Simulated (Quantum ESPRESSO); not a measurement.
# Monolayer Al2ZnS4: surface electronic structure, part 4 of 9

Wanted: the bands by layer, the work function or ionisation potential, and valence spectra of monolayer Al2ZnS4.

Quantum ESPRESSO 7.5; DFT, PBEsol, plane waves, ultrasoft GBRV pseudopotentials, scalar-relativistic (the session's first sound run).

So far, work function, upper face (eV): step 5 (planar potential and vacuum level) 6.73.

### Step 6. Projected DOS and spectra

projwfc.x splits the states by atom and shell, which the spectra need, since each shell has its own cross section.

File projwfc.in:

```
&projwfc
  prefix = 'pes'
  outdir = './tmp'
  filpdos = 'pes'
  ngauss = 0
  degauss = 0.01102
  DeltaE = 0.05
  Emin = -29.24
  Emax = 12.76
/
```

Started as:

```
$ OMP_NUM_THREADS=1 mpirun -n 8 projwfc.x -in projwfc.in > projwfc.out
```

Log:

```text
[banner, memory and clock lines left out]
Program PROJWFC v.7.5 starts

          URL

     ./tmp/pes.save/

     IMPORTANT: XC functional enforced from input :
     Exchange-correlation= PBESOL
                           (   1   4  10   8   0   0   0)
     Any further DFT definition will be discarded
     Please, verify this is what you really want

     negative rho (up, down):  4.159E-04 0.000E+00

     Adding external electric field

     Computed dipole along edir(3) :
        Dipole               -0.4044 Ry au,         -1.0279 Debye
        Dipole field         -0.0027 Ry au,

        Potential amp.        0.2320 Ry
        Total length         43.5605 bohr

     Gaussian broadening (read from input): ngauss,degauss=   0    0.011020

     Calling projwave ....
     one sub-group per band group will be used

     linear algebra parallelized on   4 procs

  Problem Sizes
  natomwfc =           37
  nx       =           19
  nbnd     =           34
  nkstot   =           74
  npwx     =         1061
  nkb      =          108

     Atomic states used for projection
     (read from pseudopotential files):

     state #   1: atom   1 (S  ), wfc  1 (l=0 m= 1)
     state #   2: atom   1 (S  ), wfc  2 (l=1 m= 1)
     state #   3: atom   1 (S  ), wfc  2 (l=1 m= 2)
     state #   4: atom   1 (S  ), wfc  2 (l=1 m= 3)
     state #   5: atom   2 (Zn ), wfc  1 (l=0 m= 1)
     state #   6: atom   2 (Zn ), wfc  2 (l=1 m= 1)
     state #   7: atom   2 (Zn ), wfc  2 (l=1 m= 2)
     state #   8: atom   2 (Zn ), wfc  2 (l=1 m= 3)
     state #   9: atom   2 (Zn ), wfc  3 (l=2 m= 1)
     state #  10: atom   2 (Zn ), wfc  3 (l=2 m= 2)
     state #  11: atom   2 (Zn ), wfc  3 (l=2 m= 3)
     state #  12: atom   2 (Zn ), wfc  3 (l=2 m= 4)
     state #  13: atom   2 (Zn ), wfc  3 (l=2 m= 5)
     state #  14: atom   2 (Zn ), wfc  4 (l=0 m= 1)
     state #  15: atom   2 (Zn ), wfc  5 (l=1 m= 1)
     state #  16: atom   2 (Zn ), wfc  5 (l=1 m= 2)
     state #  17: atom   2 (Zn ), wfc  5 (l=1 m= 3)
     state #  18: atom   3 (S  ), wfc  1 (l=0 m= 1)
     state #  19: atom   3 (S  ), wfc  2 (l=1 m= 1)
     state #  20: atom   3 (S  ), wfc  2 (l=1 m= 2)
     state #  21: atom   3 (S  ), wfc  2 (l=1 m= 3)
     state #  22: atom   4 (Al ), wfc  1 (l=0 m= 1)
     state #  23: atom   4 (Al ), wfc  2 (l=1 m= 1)
     state #  24: atom   4 (Al ), wfc  2 (l=1 m= 2)
     state #  25: atom   4 (Al ), wfc  2 (l=1 m= 3)
     state #  26: atom   5 (S  ), wfc  1 (l=0 m= 1)
     state #  27: atom   5 (S  ), wfc  2 (l=1 m= 1)
     state #  28: atom   5 (S  ), wfc  2 (l=1 m= 2)
     state #  29: atom   5 (S  ), wfc  2 (l=1 m= 3)
     state #  30: atom   6 (Al ), wfc  1 (l=0 m= 1)
     state #  31: atom   6 (Al ), wfc  2 (l=1 m= 1)
     state #  32: atom   6 (Al ), wfc  2 (l=1 m= 2)
     state #  33: atom   6 (Al ), wfc  2 (l=1 m= 3)
     state #  34: atom   7 (S  ), wfc  1 (l=0 m= 1)
     state #  35: atom   7 (S  ), wfc  2 (l=1 m= 1)
     state #  36: atom   7 (S  ), wfc  2 (l=1 m= 2)
     state #  37: atom   7 (S  ), wfc  2 (l=1 m= 3)

 k =   0.0000000000  0.0000000000  0.0000000000
==== e(   1) =  -123.81957 eV ====
     psi = 0.997*[#   5]+0.001*[#   1]+0.001*[#   2]
    |psi|^2 = 1.000
==== e(   2) =   -78.16484 eV ====
     psi = 1.000*[#   6]
    |psi|^2 = 1.000
==== e(   3) =   -78.13478 eV ====
     psi = 0.709*[#   8]+0.290*[#   7]
    |psi|^2 = 1.000
==== e(   4) =   -78.13478 eV ====
     psi = 0.709*[#   7]+0.290*[#   8]
    |psi|^2 = 1.000
==== e(   5) =   -15.16972 eV ====
     psi = 0.531*[#  34]+0.262*[#  30]+0.101*[#  26]+0.038*[#  22]+0.017*[#  18]
          +0.016*[#  23]+0.013*[#  31]+0.010*[#  35]+0.004*[#  15]+0.003*[#  27]
          +0.002*[#  19]
    |psi|^2 = 0.997
==== e(   6) =   -14.49085 eV ====
     psi = 0.288*[#  26]+0.205*[#  18]+0.196*[#  22]+0.120*[#  31]+0.118*[#  34]
          +0.030*[#  15]+0.014*[#  19]+0.011*[#  27]+0.007*[#  14]+0.006*[#  30]

    |psi|^2 = 0.997
==== e(   7) =   -12.92193 eV ====
     psi = 0.390*[#  18]+0.251*[#  26]+0.189*[#  23]+0.053*[#  31]+0.028*[#  15]
          +0.021*[#  22]+0.019*[#  14]+0.018*[#  34]+0.013*[#  27]+0.011*[#   1]
          +0.003*[#  30]
    |psi|^2 = 0.997
==== e(   8) =   -11.70870 eV ====
     psi = 0.638*[#   1]+0.260*[#  14]+0.043*[#  15]+0.023*[#   9]+0.012*[#  18]
          +0.008*[#   2]+0.004*[#  19]+0.004*[#  26]+0.001*[#   5]+0.001*[#  22]

    |psi|^2 = 0.996
==== e(   9) =    -6.81197 eV ====
     psi = 0.384*[#  27]+0.116*[#  35]+0.104*[#  19]+0.101*[#  30]+0.093*[#  31]
          +0.065*[#  22]+0.038*[#  18]+0.032*[#  34]+0.023*[#   9]+0.021*[#  23]
          +0.008*[#  15]+0.004*[#  14]+0.002*[#   1]+0.002*[#  26]
    |psi|^2 = 0.994
==== e(  10) =    -5.70932 eV ====
     psi = 0.611*[#  12]+0.193*[#  13]+0.075*[#  11]+0.071*[#   4]+0.024*[#  10]
          +0.022*[#   3]+0.002*[#  17]
    |psi|^2 = 0.999
==== e(  11) =    -5.70932 eV ====
     psi = 0.611*[#  13]+0.193*[#  12]+0.075*[#  10]+0.071*[#   3]+0.024*[#  11]
          +0.022*[#   4]+0.002*[#  16]
    |psi|^2 = 0.999
==== e(  12) =    -5.24475 eV ====
     psi = 0.811*[#   9]+0.059*[#  35]+0.047*[#  19]+0.015*[#  14]+0.014*[#   2]
          +0.013*[#  30]+0.013*[#  26]+0.009*[#  31]+0.006*[#   1]+0.005*[#  27]
          +0.004*[#  34]+0.001*[#  22]
    |psi|^2 = 0.999
==== e(  13) =    -5.09650 eV ====
     psi = 0.527*[#  11]+0.359*[#  10]+0.065*[#  12]+0.044*[#  13]+0.002*[#  21]
          +0.001*[#  20]
    |psi|^2 = 0.999
==== e(  14) =    -5.09650 eV ====
     psi = 0.527*[#  10]+0.359*[#  11]+0.065*[#  13]+0.044*[#  12]+0.002*[#  20]
          +0.001*[#  21]
    |psi|^2 = 0.999
==== e(  15) =    -4.37793 eV ====
     psi = 0.436*[#  35]+0.163*[#  19]+0.090*[#   9]+0.059*[#  27]+0.056*[#  26]
          +0.040*[#  15]+0.033*[#   2]+0.029*[#  22]+0.021*[#  30]+0.017*[#  31]
          +0.014*[#   1]+0.011*[#  34]+0.008*[#  18]+0.007*[#  14]+0.005*[#  23]

    |psi|^2 = 0.990
==== e(  16) =    -3.56629 eV ====
     psi = 0.884*[#  36]+0.085*[#  32]+0.012*[#  28]
    |psi|^2 = 0.982
[...]
psi = 0.884*[#  37]+0.085*[#  33]+0.012*[#  29]
[...]
psi = 0.251*[#  19]+0.216*[#  27]+0.187*[#  35]+0.126*[#   2]+0.104*[#  15]
          +0.047*[#  14]+0.021*[#   1]+0.016*[#  18]+0.008*[#  30]+0.004*[#  26]
          +0.002*[#  23]
[...]
psi = 0.622*[#  28]+0.331*[#  20]+0.016*[#  36]+0.007*[#  32]+0.001*[#  10]

[...]
psi = 0.622*[#  29]+0.331*[#  21]+0.016*[#  37]+0.007*[#  33]+0.001*[#  11]

[...]
psi = 0.550*[#  20]+0.277*[#  28]+0.134*[#  24]+0.008*[#  21]+0.007*[#  36]
[...]
+0.001*[#   2]+0.001*[#  27]
[...]
+0.003*[#  34]+0.001*[#   9]+0.001*[#  26]
[...]
k =   0.0000000000  0.2886752690  0.0000000000
[...]
psi = 0.988*[#   5]+0.007*[#  17]+0.003*[#   4]
[...]
psi = 1.000*[#   6]
[...]
psi = 0.999*[#   8]
[...]
psi = 0.998*[#   7]
[...]
+0.006*[#  35]+0.002*[#  27]
[...]
+0.003*[#  14]+0.002*[#  15]+0.001*[#  26]
[...]
psi = 0.713*[#  13]+0.200*[#  10]+0.081*[#   3]+0.004*[#  16]
[...]
+0.001*[#  18]+0.001*[#  34]+0.001*[#   1]
[...]
psi = 0.775*[#  10]+0.219*[#  13]+0.004*[#  20]
[...]
+0.003*[#  17]+0.002*[#  14]+0.001*[#   4]
[...]
+0.002*[#  17]+0.001*[#  14]
[...]
+0.002*[#  33]+0.002*[#  30]+0.001*[#   9]
[...]
+0.005*[#   3]+0.003*[#  16]
[...]
+0.002*[#  35]+0.001*[#  18]
[...]
+0.002*[#  24]+0.002*[#  28]
[...]
k =   0.0000000000  0.3849003587  0.0000000000
[...]
psi = 0.989*[#   5]+0.005*[#  17]+0.004*[#   4]
[...]
psi = 0.999*[#   6]
[...]
psi = 0.999*[#   8]
[...]
psi = 0.998*[#   7]+0.001*[#   3]
[...]
+0.004*[#  23]+0.002*[#  27]
[...]
psi = 0.626*[#  13]+0.295*[#  10]+0.072*[#   3]+0.004*[#  16]
[...]
psi = 0.675*[#  10]+0.318*[#  13]+0.005*[#  20]
[...]
+0.002*[#   2]+0.002*[#  37]
[...]
k =   0.0000000000  0.4811254484  0.0000000000
[...]
psi = 0.991*[#   5]+0.005*[#   4]+0.002*[#  17]
[...]
psi = 0.999*[#   6]
[...]
psi = 0.999*[#   8]
[...]
psi = 0.998*[#   7]+0.001*[#   3]
[...]
psi = 0.571*[#  10]+0.422*[#  13]+0.005*[#  20]
[...]
k =   0.0000000000 -0.5773505381  0.0000000000
[...]
psi = 0.992*[#   5]+0.006*[#   4]
[...]
psi = 0.999*[#   6]
[...]
psi = 0.999*[#   8]
[...]
psi = 0.998*[#   7]+0.001*[#   3]
[...]
psi = 0.525*[#  10]+0.468*[#  13]+0.005*[#  20]
[...]
k =   0.0833333333  0.0481125448  0.0000000000
[...]
psi = 0.994*[#   5]+0.002*[#  16]
[...]
psi = 1.000*[#   6]
[...]
psi = 0.692*[#   7]+0.307*[#   8]
[...]
psi = 0.692*[#   8]+0.307*[#   7]
[...]
k =   0.0833333333  0.1443376345  0.0000000000
[...]
psi = 0.991*[#   5]+0.004*[#  17]+0.001*[#  16]
[...]
psi = 1.000*[#   6]
[...]
psi = 0.746*[#   8]+0.253*[#   7]
[...]
psi = 0.746*[#   7]+0.253*[#   8]
[...]
k =   0.0833333333  0.2405627242  0.0000000000
[...]
psi = 0.988*[#   5]+0.006*[#  17]+0.002*[#   4]
[...]
psi = 1.000*[#   6]
[...]
psi = 0.895*[#   8]+0.104*[#   7]
[...]
psi = 0.895*[#   7]+0.104*[#   8]
[...]
+0.022*[#  27]+0.013*
[... cut ...]
[...]
+0.003*[#  17]+0.003*[#  27]+0.002*[#   1]
[...]
+0.001*[#  22]+0.001*[#  25]+0.001*[#  31]
[...]
+0.003*[#  25]+0.001*[#  28]+0.001*[#  29]
[...]
+0.001*[#  33]+0.001*[#  30]
[...]
+0.002*[#   2]+0.002*[#  27]
[...]
+0.002*[#   1]+0.001*[#  17]
[...]
+0.002*[#  15]
[...]
+0.002*[#  29]+0.002*[#   4]+0.002*[#  36]+0.002*[#   1]
[...]
+0.001*[#   3]
[...]
+0.003*[#  36]+0.001*[#   4]+0.001*[#  34]
[...]
+0.002*[#  37]+0.002*[#  27]+0.002*[#   5]
[...]
+0.002*[#  13]+0.002*[#  26]+0.002*[#  37]+0.001*[#  12]
[...]
+0.002*[#   4]+0.001*[#  22]
[...]
k =  -0.5000000000 -0.2886752690  0.0000000000
[...]
psi = 0.992*[#   5]+0.004*[#   3]+0.001*[#   4]
[...]
psi = 0.999*[#   6]
[...]
psi = 0.746*[#   7]+0.253*[#   8]
[...]
psi = 0.745*[#   8]+0.253*[#   7]+0.001*[#   4]
[...]
+0.001*[#  27]
[...]
+0.001*[#  34]
[...]
+0.003*[#   2]+0.002*[#  18]+0.001*[#   3]
[...]
+0.001*[#  11]+0.002*[#  25]+0.001*[#  34]
[...]
+0.003*[#   1]+0.003*[#  17]+0.003*[#  27]+0.001*[#  28]
[...]
+0.015*[#   3]+0.003*[#  17]+0.001*[#  16]+0.001*[#  21]
[...]
+0.001*[#  20]
[...]
+0.003*[#  35]+0.002*[#  36]+0.001*[#   3]+0.001*[#  23]
[...]
+0.002*[#  24]+0.001*[#   5]
[...]
+0.002*[#  25]+0.001*[#   2]
[...]
+0.003*[#  19]+0.002*[#  17]+0.001*[#  29]+0.001*[#   2]
[...]
+0.001*[#  33]
[...]
+0.003*[#   3]+0.002*[#  24]+0.002*[#  32]+0.001*[#  16]
    |psi|^2 = 0.985
==== e(  24) =    -0.49168 eV ====
     psi = 0.558*[#   4]+0.186*[#   3]+0.126*[#  17]+0.042*[#  16]+0.026*[#  12]
[...]
+0.003*[#  20]+0.002*[#  25]+0.001*[#  28]
    |psi|^2 = 0.996
==== e(  25) =     0.08115 eV ====
     psi = 0.807*[#   2]+0.035*[#  19]+0.024*[#   1]+0.020*[#  16]+0.016*[#  22]
[...]
+0.002*[#  30]+0.001*[#  25]
    |psi|^2 = 0.988
==== e(  26) =     0.55768 eV ====
     psi = 0.217*[#  32]+0.132*[#  22]+0.107*[#  31]+0.094*[#  34]+0.072*[#  33]
[...]
+0.004*[#  15]+0.002*[#  24]+0.002*[#  29]+0.001*[#  36]
    |psi|^2 = 0.838
==== e(  27) =     1.73708 eV ====
     psi = 0.231*[#  22]+0.176*[#  30]+0.059*[#  28]+0.058*[#  20]+0.056*[#  36]
[...]
+0.001*[#  17]+0.001*[#  35]
    |psi|^2 = 0.761
==== e(  28) =     2.30117 eV ====
     psi = 0.171*[#  30]+0.115*[#  31]+0.075*[#  22]+0.058*[#  27]+0.053*[#  26]
[...]
+0.005*[#  20]+0.005*[#  19]+0.004*[#  34]+0.002*[#  14]+0.002*[#  21]

    |psi|^2 = 0.719
==== e(  29) =     4.07925 eV ====
     psi = 0.107*[#  15]+0.077*[#  24]+0.064*[#  18]+0.064*[#  14]+0.048*[#  23]
          +0.038*[#  26]+0.035*[#  32]+0.027*[#  31]+0.026*[#  25]+0.025*[#  35]
          +0.024*[#   3]+0.014*[#   2]+0.012*[#  33]+0.008*[#   4]+0.007*[#  34]
          +0.005*[#  36]+0.004*[#  19]+0.003*[#  28]+0.002*[#  27]+0.001*[#  30]
          +0.002*[#  37]
    |psi|^2 = 0.595
==== e(  30) =     4.70884 eV ====
     psi = 0.296*[#  23]+0.063*[#  27]+0.063*[#  31]+0.042*[#  24]+0.036*[#  14]
          +0.021*[#  30]+0.021*[#  18]+0.021*[#  28]+0.020*[#  16]+0.014*[#  25]
          +0.013*[#   1]+0.010*[#  20]+0.007*[#  29]+0.007*[#  17]+0.005*[#  19]
          +0.004*[#  26]+0.004*[#   3]+0.004*[#  35]+0.003*[#  21]+0.003*[#  32]
          +0.001*[#   4]
    |psi|^2 = 0.661
==== e(  31) =     4.79704 eV ====
     psi = 0.338*[#  33]+0.131*[#  25]+0.113*[#  32]+0.084*[#  37]+0.044*[#  24]
          +0.040*[#  21]+0.028*[#  36]+0.013*[#  20]+0.002*[#  17]+0.002*[#   4]

    |psi|
```

Elapsed: 3.3 s, on 8 MPI ranks of Arm Neoverse N1, shared host; 26 s of CPU time.

This step gave:

- zero of energy: Fermi level
- share of occupied states in no projected shell: 0.0069 of the occupied states in the window
- DOS at the Fermi level: 0.9653 states/eV/cell

The DOS has structure finer than the step of the table below, so its rows give means over 1 eV, whole bins alone (the curve runs from -17.8 to 3.62 eV). Peaks (eV: height): total -13.3: 5.09, -5.9: 16.9, -2.7: 6.48, -0.7: 5.28; S 3p -5.0: 3.78, -4.4: 4.18, -2.7: 5.48, -0.7: 4.50; Zn 3d -5.9: 13.7; Al 3p -6.5: 0.768, -5.0: 0.809, 2.4: 1.09, 3.3: 1.81; S 3s -14.8: 2.61, -14.1: 1.85, -13.3: 4.02, -11.7: 2.31.

Table of DOS by E, zero at the Fermi level; means over each step; 7 of 8 lines; values in states/eV/cell:

```tsv
E (eV)	total	S 3p	Zn 3d	Al 3p	S 3s	Al 3s	Zn 4p
-17	0	0	0	0	0	0	0
-16	0.406	0.00721	0	0.0475	0.261	0.0876	9.7e-4
-15	2.34	0.0348	2.6e-4	0.460	1.62	0.200	0.0165
-14	1.66	0.0179	6.8e-4	0.367	1.18	0.0653	0.0196
-13	1.62	0.0166	0.00403	0.223	1.27	0.0416	0.0479
-12	1.78	0.0139	0.0943	0.00167	1.20	0.00109	0.322
-11	0.186	7.7e-4	0.0134	9.1e-5	0.132	1.6e-5	0.0359
-10	0	0	0	0	0	0	0
-9	0.208	0.125	6.2e-5	0.0186	0.00239	0.0597	8.8e-5
-8	1.71	1.03	0.00968	0.107	0.0812	0.464	0.00294
-7	2.69	1.45	0.453	0.275	0.101	0.375	0.0102
-6	11.6	2.30	8.34	0.538	0.108	0.112	0.0691
-5	4.67	3.12	0.511	0.612	0.130	0.0953	0.0503
-4	4.11	3.12	0.150	0.385	0.107	0.0451	0.0636
-3	4.02	3.37	0.0942	0.164	0.0623	0.0238	0.194
-2	1.51	1.12	0.0913	0.0279	0.0221	0.00590	0.172
-1	2.86	2.31	0.147	0.0185	0.0630	0.0143	0.233
0	1.16	0.569	0.0473	0.228	0.0596	0.109	0.0553
1	1.75	0.339	9.5e-4	0.538	0.135	0.453	0.00947
2	3.37	0.804	0.00140	0.746	0.192	0.993	0.0131
3	2.59	0.284	7.9e-4	1.04	0.166	0.159	0.0372
```

This run's widths, added to any smearing of the DOS itself: Gaussian 0.35 eV, Lorentzian 0.2 eV plus 0.05 an eV of depth. Table of intensity by binding energy, zero at the Fermi level; values in % of the maximum within 13 eV:

```tsv
binding energy (eV)	21.2 eV	150 eV	1486.7 eV	2984.3 eV	5414.7 eV
-1	2.48	0.454	0.618	0.885	1.34
0	19.1	2.34	3.24	4.79	7.32
1	78.5	8.34	11.1	15.8	22.8
2	40.3	4.83	6.84	9.83	14.6
3	76.3	7.34	12.1	17.5	25.1
4	71.8	9.41	15.5	23.8	38.0
5	70.7	20.2	26.0	33.5	46.0
6	90.9	99.4	99.4	99.5	99.6
7	38.0	17.7	21.3	26.7	35.9
8	20.7	4.44	8.15	13.8	23.7
9	6.03	1.76	3.22	5.64	10.1
10	2.07	1.11	2.59	5.40	10.8
11	1.20	1.78	6.66	16.2	34.7
12	-	3.72	16.9	42.8	93.3
13	-	2.41	15.8	42.6	95.2
14	-	2.16	17.3	47.8	108
15	-	1.66	15.6	44.2	102
16	-	0.661	5.67	15.9	36.5
17	-	0.279	1.76	4.78	10.8
```

Maxima picked by a test of local sharpness, so broad peaks and shoulders can be missing; peaks within 0.45 eV of a curve's cut are left out. Valence peaks, by row:

```tsv
photon energy (eV)	binding energy (eV)	height (% of the maximum within 13 eV)	main shell	its share (%)
21.2	6.1	91.75	S 3p	55.36
21.2	4.35	77.4	S 3p	95.48
21.2	2.7	91.33	S 3p	97.53
21.2	0.7002	100	S 3p	97.97
150	11.75	4.064	S 3s	64.19
150	6	100	Zn 3d	96.57
150	2.65	8.653	S 3p	66.13
150	0.7502	10.18	S 3p	71.84
1487	13.4	19.96	S 3s	94.83
1487	11.8	17.8	S 3s	87.47
1487	6	100	Zn 3d	91.26
1487	2.7	13.6	S 3p	69.28
1487	0.7502	13.39	S 3p	66.69
2984	14.6	48.37	S 3s	95.72
2984	13.4	54.4	S 3s	96.36
2984	11.8	44.88	S 3s	91.54
2984	6	100	Zn 3d	83.99
2984	2.7	18.98	S 3p	64.92
2984	0.7502	18.81	S 3p	59.46
5415	14.6	110.8	S 3s	96.41
5415	13.4	122.3	S 3s	96.85
5415	11.8	97.26	S 3s	92.61
5415	6	100	Zn 3d	71.65
5415	2.7	26.04	S 3p	55.27
5415	0.7502	26.67	S 3p	47.68
```

The intensity has structure finer than the step of the table below, so its rows give means over 1 eV, whole bins alone (the curve runs from -17.8 to 1.42 eV). Peaks (eV: height): S K-beta -4.5: 99.9, -0.8: 66.1; S K-beta, E along x -2.8: 98.2; S K-beta, E along y -2.8: 98.2; S K-beta, E along z -4.5: 106, -0.8: 126; S L2,3 -13.5: 99.8, -11.8: 69.8.

Shapes are the site's partial DOS without matrix elements, which overweights lines from ligand s bands. The intensity by emission energy less the core level's binding energy, zero at the Fermi level; means over each step; 7 of 11 lines; values in % of the unpolarised maximum:

```tsv
emission energy less the core level's binding energy (eV)	S K-beta	S K-beta, E along x	S K-beta, E along y	S K-beta, E along z	S L2,3	Zn L-alpha	Al K-beta
-17	0.672	0.635	0.635	0.745	8.22	0.284	7.39
-16	1.01	0.891	0.891	1.25	31.4	0.350	22.3
-15	1.48	1.28	1.28	1.87	83.7	0.450	54.5
-14	1.65	1.49	1.49	1.96	93.2	0.622	58.5
-13	1.80	1.66	1.66	2.09	75.6	0.992	34.6
-12	2.16	2.08	2.08	2.33	62.5	1.77	11.2
-11	2.90	2.95	2.95	2.80	27.5	1.87	5.91
-10	4.98	5.26	5.26	4.41	6.18	2.20	5.56
-9	13.3	14.6	14.6	10.8	3.78	3.79	10.9
-8	31.7	33.0	33.0	29.1	6.77	9.08	23.7
-7	50.1	52.6	52.6	45.1	8.04	37.4	53.4
-6	70.9	74.9	74.9	62.8	8.68	89.0	88.3
-5	91.3	91.8	91.8	90.3	9.52	36.2	96.7
-4	95.5	93.3	93.3	99.7	8.02	10.8	69.0
-3	90.7	94.5	94.5	83.1	5.05	5.58	34.2
-2	57.8	61.9	61.9	49.6	2.38	4.02	13.0
-1	58.8	39.3	39.3	97.6	4.51	3.58	7.72
0	28.7	18.4	18.4	48.6	2.08	2.01	9.56
```

Window up to 3.6 eV. Shell moments, by row:

```tsv
element	shell	occupied states an atom	centre of occupied part (eV)	rms width of occupied part (eV)	centre up to the window's top (eV)	rms width up to the window's top (eV)
S	3s	1.591	-12.72	3.072	-11.44	5.107
S	3p	4.608	-4.181	2.216	-3.666	2.732
Zn	4s	0.7566	-5.929	3.695	-5.336	4.225
Zn	4p	1.28	-5.893	4.798	-5.285	5.125
Zn	3d	9.946	-5.889	1.127	-5.879	1.156
Al	3s	0.808	-8.812	3.78	-3.361	5.936
Al	3p	1.65	-8.222	4.527	-3.277	6.27
```

Table of broadened DOS, unweighted empty DOS by E, zero at the Fermi level; read off at these points:

```tsv
E (eV)	broadened DOS, unweighted empty DOS (states/eV/cell)
-0.93	1.2e-5
-0.83	8.5e-5
-0.63	0.00222
-0.53	0.00859
-0.33	0.0744
-0.23	0.168
-0.13	0.321
-0.03	0.521
0.07	0.727
0.17	0.885
0.27	0.965
0.47	0.988
0.57	1.04
0.77	1.30
0.87	1.49
0.97	1.69
1.17	2.10
1.27	2.27
1.37	2.38
1.57	2.60
1.67	2.82
1.87	3.44
1.97	3.67
2.07	3.75
2.27	3.49
2.37	3.18
2.47	2.77
2.67	1.90
2.77	1.67
2.97	2.07
3.07	2.60
```

The spectra weight each projected shell by its atomic cross section (Dirac–Hartree–Slater) and angular factor, for linear light with the analyser at 30° from the polarisation. Broadening, on top of any smearing of the DOS itself: a Gaussian of 0.35 eV and a Lorentzian of 0.2 eV plus 0.05 times the binding energy (full widths), Fermi edge at 300 K. Each atom is damped by exp[−depth/(λ cos θ)], θ = 0° from the normal, λ from the universal curve. Curves are cut 10 eV under the photon energy, above any shell that the free atom's threshold puts out of reach, or at the lower edge of the window: 11.2 eV at 21.2 eV, 17.8 eV at 150 eV, 17.8 eV at 1486.7 eV, 17.8 eV at 2984.3 eV and 17.8 eV at 5414.7 eV. Dipole terms alone, which is rough above 3 keV; no background, satellites or final-state effects.

[end of part 4 of 9]

[Logs are printed without paths, hosts, clocks, repeated set-up lines and the standing remarks that a program may print on its own settings, such as how far it seeks lower states.]

[Hosts, paths, dates, database ids (printed as entryN), source tags and the programs' standing remarks are cut or masked in the printed files.]

[Maps of the electrostatic potential energy from the unnamed code leave out the sawtooth potential of an applied field or a dipole correction, so their vacuum need not be flat; work functions include it.]
